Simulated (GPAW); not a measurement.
**TePb: optical spectrum from first principles**

Aim: the dielectric function of TePb, and the optical constants that follow from it.

Calculated with GPAW 26.7.0; DFT, PBE, plane-wave PAW (GPAW data sets), scalar-relativistic, RPA, optical limit.

**1. The structure**

It takes space group Fm-3m (No. 225, cubic). The conventional cell has a = 6.462 Å, b = 6.462 Å, c = 6.462 Å, α = 90.00°, β = 90.00°, γ = 90.00°. Nearest to Pb lie 6 Te at 3.23 Å. Te has 6 Pb at 3.23 Å nearest. Farther neighbours and most contacts between anions are not listed.

Structure file:

```
Pb Te
1.0
     0.00000    3.23100    3.23100
     3.23100    0.00000    3.23100
     3.23100    3.23100    0.00000
Pb Te
1 1
Direct
  0.00000 0.00000 0.00000
  0.50000 0.50000 0.50000
```

**2. Ground state**

The self-consistent density comes first; it also tells whether there is a gap, which decides the occupations and the need for a Drude term.

This step: DFT, PBE, plane-wave PAW (GPAW data sets), scalar-relativistic, ground state (GPAW 26.7.0).

gs.py

```python
from ase import Atoms
from ase.dft.bandgap import bandgap
from gpaw import GPAW, PW, FermiDirac

atoms = Atoms(['Pb', 'Te'],
              cell=[[0.000000000000, 3.231000000000, 3.231000000000],
                    [3.231000000000, 0.000000000000, 3.231000000000],
                    [3.231000000000, 3.231000000000, 0.000000000000]],
              scaled_positions=[[0.000000000000, 0.000000000000, 0.000000000000],
                                [0.500000000000, 0.500000000000, 0.500000000000]],
              pbc=[True, True, True])
atoms.calc = GPAW(mode=PW(500), xc='PBE', kpts={'size': (6, 6, 6), 'gamma': True},
                  occupations=FermiDirac(0.05), maxiter=150, txt='gs.txt')
print('energy (eV)', atoms.get_potential_energy())
print('Fermi level (eV)', atoms.calc.get_fermi_level())
print('valence electrons', atoms.calc.get_number_of_electrons())
print('gap (eV)', bandgap(atoms.calc, output=None)[0])
print('direct gap (eV)', bandgap(atoms.calc, direct=True, output=None)[0])
atoms.calc.write('gs.gpw')
```

Launch:

```bash
$ OMP_NUM_THREADS=1 python gs.py
```

Numbers of over 12 decimals in the logs are rounded to 6 here.

What it wrote:

```text
__  _  _
 | _ |_)|_||  |
 |__||  | ||/\| - 26.7.0

Versions:
  Python: 3.12.14
  ASE:    3.29.0
  Numpy:  2.5.5
  Scipy:  1.18.1
  Libxc:  7.0.0

Input parameters:
  mode=PW(ecut=500.0),
  kpts=MonkhorstPack(size=(6, 6, 6), gamma=True),
  maxiter=150,
  occupations=Occupations(name='fermi-dirac', width=0.05, fixmagmom=False),
  xc=XC(name='PBE')

Diagonalizing LCAO Hamiltonian
Converting LCAO to pw mode

                 Te

       Pb

Atoms  # Å, Bohr magnetons
|   | symbol |        x |        y |        z |    initial magnetic moments |
| 0 |     Pb | 0.000000 | 0.000000 | 0.000000 | ( 0.0000,  0.0000,  0.0000) |
| 1 |     Te | 3.231000 | 3.231000 | 3.231000 | ( 0.0000,  0.0000,  0.0000) |

Unit cell  # Å
| periodic |        x |        y |        z |  lengths |    angles |
|      yes | 0.000000 | 3.231000 | 3.231000 | 4.569324 | 60.000000 |
|      yes | 3.231000 | 0.000000 | 3.231000 | 4.569324 | 60.000000 |
|      yes | 3.231000 | 3.231000 | 0.000000 | 4.569324 | 60.000000 |

Number of symmetries: 48
Symmetry operations  # r_c * U_cc + t_c -> r_c
|    | kind |            matrix            |
|  0 |  σ   |  1, 0, 0,  1, 0,-1,  1,-1, 0 |
|  1 |  C2  |  1, 0, 0,  1,-1, 0,  1, 0,-1 |
|  2 |  E   |  1, 0, 0,  0, 1, 0,  0, 0, 1 |
|  3 |  σ   |  1, 0, 0,  0, 0, 1,  0, 1, 0 |
|  4 |  C4  |  1, 0,-1,  1, 0, 0,  1,-1, 0 |
|  5 |  S6  |  1, 0,-1,  1,-1, 0,  1, 0, 0 |
|  6 |  σ   |  1, 0,-1,  0, 1,-1,  0, 0,-1 |
|  7 |  C3  |  1, 0,-1,  0, 0,-1,  0, 1,-1 |
|  8 |  S6  |  1,-1, 0,  1, 0, 0,  1, 0,-1 |
|  9 |  C4  |  1,-1, 0,  1, 0,-1,  1, 0, 0 |
| 10 |  C3  |  1,-1, 0,  0,-1, 1,  0,-1, 0 |
| 11 |  σ   |  1,-1, 0,  0,-1, 0,  0,-1, 1 |
| 12 |  σ   |  0, 1, 0,  1, 0, 0,  0, 0, 1 |
| 13 |  C4  |  0, 1, 0,  0, 1,-1, -1, 1, 0 |
| 14 |  C3  |  0, 1, 0,  0, 0, 1,  1, 0, 0 |
| 15 |  S6  |  0, 1, 0, -1, 1, 0,  0, 1,-1 |
| 16 |  C2  |  0, 1,-1,  1, 0,-1,  0, 0,-1 |
| 17 |  σ   |  0, 1,-1,  0, 1, 0, -1, 1, 0 |
| 18 |  S4  |  0, 1,-1,  0, 0,-1,  1, 0,-1 |
| 19 |  C4  |  0, 1,-1, -1, 1, 0,  0, 1, 0 |
| 20 |  C3  |  0, 0, 1,  1, 0, 0,  0, 1, 0 |
| 21 |  σ   |  0, 0, 1,  0, 1, 0,  1, 0, 0 |
| 22 |  S6  |  0, 0, 1,  0,-1, 1, -1, 0, 1 |
| 23 |  C4  |  0, 0, 1, -1, 0, 1,  0,-1, 1 |
| 24 |  S4  |  0, 0,-1,  1, 0,-1,  0, 1,-1 |
| 25 |  C3  |  0, 0,-1,  0, 1,-1,  1, 0,-1 |
| 26 |  C2  |  0, 0,-1,  0,-1, 0, -1, 0, 0 |
| 27 |  S6  |  0, 0,-1, -1, 0, 0,  0,-1, 0 |
| 28 |  S4  |  0,-1, 1,  1,-1, 0,  0,-1, 0 |
| 29 |  C4  |  0,-1, 1,  0, 0, 1, -1, 0, 1 |
| 30 |  C2  |  0,-1, 1,  0,-1, 0,  1,-1, 0 |
| 31 |  σ   |  0,-1, 1, -1, 0, 1,  0, 0, 1 |
| 32 |  C3  |  0,-1, 0,  1,-1, 0,  0,-1, 1 |
| 33 |  S6  |  0,-1, 0,  0, 0,-1, -1, 0, 0 |
| 34 |  S4  |  0,-1, 0,  0,-1, 1,  1,-1, 0 |
| 35 |  C2  |  0,-1, 0, -1, 0, 0,  0, 0,-1 |
| 36 |  C2  | -1, 1, 0,  0, 1, 0,  0, 1,-1 |
| 37 |  S6  | -1, 1, 0,  0, 1,-1,  0, 1, 0 |
| 38 |  S4  | -1, 1, 0, -1, 0, 1, -1, 0, 0 |
| 39 |  C3  | -1, 1, 0, -1, 0, 0, -1, 0, 1 |
| 40 |  S6  | -1, 0, 1,  0, 0, 1,  0,-1, 1 |
| 41 |  C2  | -1, 0, 1,  0,-1, 1,  0, 0, 1 |
| 42 |  C3  | -1, 0, 1, -1, 1, 0, -1, 0, 0 |
| 43 |  S4  | -1, 0, 1, -1, 0, 0, -1, 1, 0 |
| 44 |  C2  | -1, 0, 0,  0, 0,-1,  0,-1, 0 |
| 45 |  i   | -1, 0, 0,  0,-1, 0,  0, 0,-1 |
| 46 |  σ   | -1, 0, 0, -1, 1, 0, -1, 0, 1 |
| 47 |  C2  | -1, 0, 0, -1, 0, 1, -1, 1, 0 |

BZ-sampling:
  Number of BZ points: 216
  Number of IBZ points: 16

  Monkhorst-Pack size: [6, 6, 6]
  Monkhorst-Pack shift: [0.083333, 0.083333, 0.083333]

K-points  # in reciprocal-cell coordinates
|     |                                coordinates |     weight |
|   0 | (  0.00000000,   0.00000000,   0.00000000) | 0.00462963 |
|   1 | (  0.16666667,   0.16666667,   0.00000000) | 0.02777778 |
|   2 | (  0.16666667,   0.16666667,   0.16666667) | 0.03703704 |
|   3 | (  0.33333333,   0.16666667,   0.16666667) | 0.05555556 |
|   4 | (  0.33333333,   0.33333333,  -0.33333333) | 0.05555556 |
|   5 | (  0.33333333,   0.33333333,   0.00000000) | 0.02777778 |
|   6 | (  0.33333333,   0.33333333,   0.16666667) | 0.11111111 |
|   7 | (  0.33333333,   0.33333333,   0.33333333) | 0.03703704 |
|   8 | (  0.50000000,   0.33333333,  -0.33333333) | 0.11111111 |
|   9 | (  0.50000000,   0.33333333,  -0.16666667) | 0.05555556 |
| ... |                                            |            |
|  15 | (  0.50000000,   0.50000000,   0.50000000) | 0.01851852 |

Plane wave coefficients: 1736
Cutoff: 500.0 eV

Spin-components: 1 (collinear spins)
Bands:           13
Projectors:      11
Spin-degeneracy: 2
Datatype:        complex128

Parallelization:
  kpt:    1
  domain: 1
  band:   1

Density:
  Valence electrons: 20.0
  Components: 1
  Grid points: [24 24 24]
  Charge: 0.0  # |e|

Potential:
  Grid points: [24 24 24]

species:
  Pb:
    name:    Lead
    id:
    Z:       82.0
    valence: 14
    core:    68
    charge:  0.0  # [|e|]
    compensation charges:
      type: gauss
      rc: 0.38  # [Å]
      lmax: 2
    cutoffs:
      filter: 2.36  # [Å]
      core: 2.43  # [Å]
    projectors
    | kind |    occ | energy [eV] | rcut [Å] |
    |   6s |  2.000 |     -11.969 |    1.259 |
    |   6p |  2.000 |      -3.506 |    1.275 |
    |   5d | 10.000 |     -21.211 |    1.217 |
    |    s |        |      15.243 |    1.259 |
    |    p |        |      23.705 |    1.275 |
    |    d |        |       6.001 |    1.217 |

    Using partial waves for Pb as LCAO basis

  Te:
    name:    Tellurium
    id:
    Z:       52.0
    valence: 6
    core:    46
    charge:  0.0  # [|e|]
    compensation charges:
      type: gauss
      rc: 0.36  # [Å]
      lmax: 2
    cutoffs:
      filter: 2.09  # [Å]
      core: 3.17  # [Å]
    projectors
    | kind |    occ | energy [eV] | rcut [Å] |
    |   5s |  2.000 |     -15.089 |    1.180 |
    |   5p |  4.000 |      -5.955 |    1.196 |
    |    s |        |      12.123 |    1.180 |
    |    p |        |      21.256 |    1.196 |
    |    d |        |       0.000 |    1.238 |

    Using partial waves for Te as LCAO basis

Reference energy: -752065.146798  # eV

eigensolver:
  PPCG
  Converge bands: occupied
  niter=2

density mixing:
  MSR1-Mixer
  Pratt-step length: 0.05
  Maximum mixing coefficient: 0.75
  Old densities: 10
  SVD Regularization: 0.005
  Good broyden scale: 1.0
  Trust region scale: 1.0
  Backstep threshold: 4.0
  History deletion threshold: 6.0
  Fourier metric: weight=20.0, sigma=0.015

occupation numbers:
  Fermi-Dirac:
    width: 0.0500  # eV

poisson solver:
  ecut: 4000.0  # eV

xc functional:
  name: PBE with 2 nearest neighbor stencil

convergence criteria:
- Maximum [total energy] change in last 3 cyles: 0.0005 eV / valence electron
- Maximum integral of absolute [dens]ity change: 0.0001 electrons / valence electron
- Maximum integral of absolute [eigenst]ate change: 4e-08 eV^2 / valence electron
maximum number of iterations: 150

SCF iterations
|iter     |      energy | eigst |  dens |
|iter:   1||   -7.897587 | -0.00 |       |
|iter:   2||   -7.879362 | -1.78 | -1.35 |
|iter:   3||   -7.792311 | -1.86 | -1.40 |
|iter:   4||   -7.794231 | -3.53 | -1.92 |
|iter:   5||   -7.794904c| -4.21 | -2.34 |
|iter:   6||   -7.794935c| -5.35 | -3.20 |
|iter:   7||   -7.794937c| -6.53 | -3.68 |
|iter:   8||   -7.794937c| -7.45c| -4.42c|

Converged in 8 steps
SCF loop duration: 5.602 s (0.700 s/step)
Energy contributions relative to reference atoms: (reference = -752065.146798)

Energy contributions:
  Kinetic:          19.980894
  Coulomb:         -20.268714
  Zero:              0.149134
  External:          0.000000
  Xc:               -7.656236
  Entropy:          -0.000030
  Spinorbit:         0.000000
  ----------------------------
  Free energy:      -7.794952
  Extrapolated:     -7.794937

dipole moment: (-27.310990, -27.310990, -27.310990)  # |e|*Ang

Fermi level: 6.044
Eigenvalues  # (at kpt = [0.000, 0.000, 0.000])
| band index |      eig [eV] | occ [0-2] |
|          0 |       -11.050 |     2.000 |
|        ... |               |           |
|          2 |       -11.037 |     2.000 |
|          3 |       -11.037 |     2.000 |
|          4 |       -11.037 |     2.000 |
|          5 |        -6.328 |     2.000 |
|          6 |         0.142 |     2.000 |
|          7 |         4.303 |     2.000 |
|          8 |         4.303 |     2.000 |
|          9 |         4.303 |     2.000 |
|         10 |         9.720 |     0.000 |
|         11 |         9.720 |     0.000 |
|         12 |         9.720 |     0.000 |

Gap: 0.692 eV
Transition (v -> c):
  (s=0, k=15, n=9, [0.50, 0.50, 0.50]) -> (s=0, k=15, n=10, [0.50, 0.50, 0.50])
No difference between direct/indirect transitions

--- standard output ---
energy (eV) -7.794937
Fermi level (eV) 6.043580
valence electrons 20.0
gap (eV) 0.692173
direct gap (eV) 0.692173
```

Elapsed: 7.1 s, on 1 thread of Arm Neoverse V1, shared host; peak memory 0.14 GiB.

Read-outs, printed or worked out from the files:

```
energy                 : -7.795 eV
Fermi energy           : 6.044 eV
gap on the k-mesh      : 0.6922 eV
direct gap on the mesh : 0.6922 eV
electrons              : 20
```

There is a gap, 0.69 eV on this mesh (points off the mesh can give less), so no carriers' term is needed.

**3. Bands for the response**

At the fixed density, many empty bands are solved on the mesh of the response, since the spectrum sums over them.

This step: DFT, PBE, plane-wave PAW (GPAW data sets), scalar-relativistic, bands at fixed density (GPAW 26.7.0).

nscf.py

```python
from ase.dft.bandgap import bandgap
from gpaw import GPAW, FermiDirac

calc = GPAW('gs.gpw').fixed_density(kpts={'size': (9, 9, 9), 'gamma': True}, nbands=49, convergence={'bands': 43},
                                    occupations=FermiDirac(0.001), txt='nscf.txt')
print('gap (eV)', bandgap(calc, output=None)[0])
print('direct gap (eV)', bandgap(calc, direct=True, output=None)[0])
print('top band over the Fermi level (eV)', min(calc.get_eigenvalues(kpt=k)[42] for k in range(len(calc.get_ibz_k_points()))) - calc.get_fermi_level())
calc.write('full.gpw', mode='all')
```

Launch:

```bash
$ OMP_NUM_THREADS=1 python nscf.py
```

What it wrote:

```text
Diagonalizing LCAO Hamiltonian
Converting LCAO to pw mode
convergence criteria:
- Maximum integral of absolute [eigenst]ate change: 4e-08 eV^2 / valence electron
maximum number of iterations: 150

SCF iterations
|iter     |      energy | eigst |  dens |
|iter:   1||             | +3.75 |       |
|iter:   2||             | +2.40 |       |
|iter:   3||             | +1.52 |       |
|iter:   4||             | +0.58 |       |
|iter:   5||             | -0.21 |       |
|iter:   6||             | -0.99 |       |
|iter:   7||             | -1.75 |       |
|iter:   8||             | -2.54 |       |
|iter:   9||             | -3.30 |       |
|iter:  10||             | -4.07 |       |
|iter:  11||             | -4.81 |       |
|iter:  12||             | -5.55 |       |
|iter:  13||             | -6.28 |       |
|iter:  14||             | -6.92 |       |
|iter:  15||             | -7.44c|       |
SCF steps: 15
  __  _  _
 | _ |_)|_||  |
 |__||  | ||/\| - 26.7.0

Versions:
  Python: 3.12.14
  ASE:    3.29.0
  Numpy:  2.5.5
  Scipy:  1.18.1
  Libxc:  7.0.0

Input parameters:
  mode=PW(ecut=500.0),
  convergence={'bands': 43},
  gpts=array([24, 24, 24]),
  kpts=MonkhorstPack(size=(9, 9, 9), gamma=True),
  maxiter=150,
  nbands=49,
  occupations=Occupations(name='fermi-dirac', width=0.001, fixmagmom=False),
  parallel={},
  xc=XC(name='PBE')

--- standard output ---
gap (eV) 0.875650
direct gap (eV) 0.875650
top band over the Fermi level (eV) 27.946041
```

Elapsed: 78 s, on 1 thread; peak memory 0.21 GiB.

This step gave:

```
gap on the k-mesh      : 0.8757 eV
direct gap on the mesh : 0.8757 eV
```

(Continued in part 2 of 2.)

[Machine, clock and banner lines and Python warnings are left out of the logs.]

[Logs are printed without paths, hosts, clocks, repeated set-up lines and the standing remarks that a program may print on its own settings, such as how far it seeks lower states.]

[Hosts, paths, dates, database ids (printed as entryN), source tags and the programs' standing remarks are cut or masked in the printed files.]
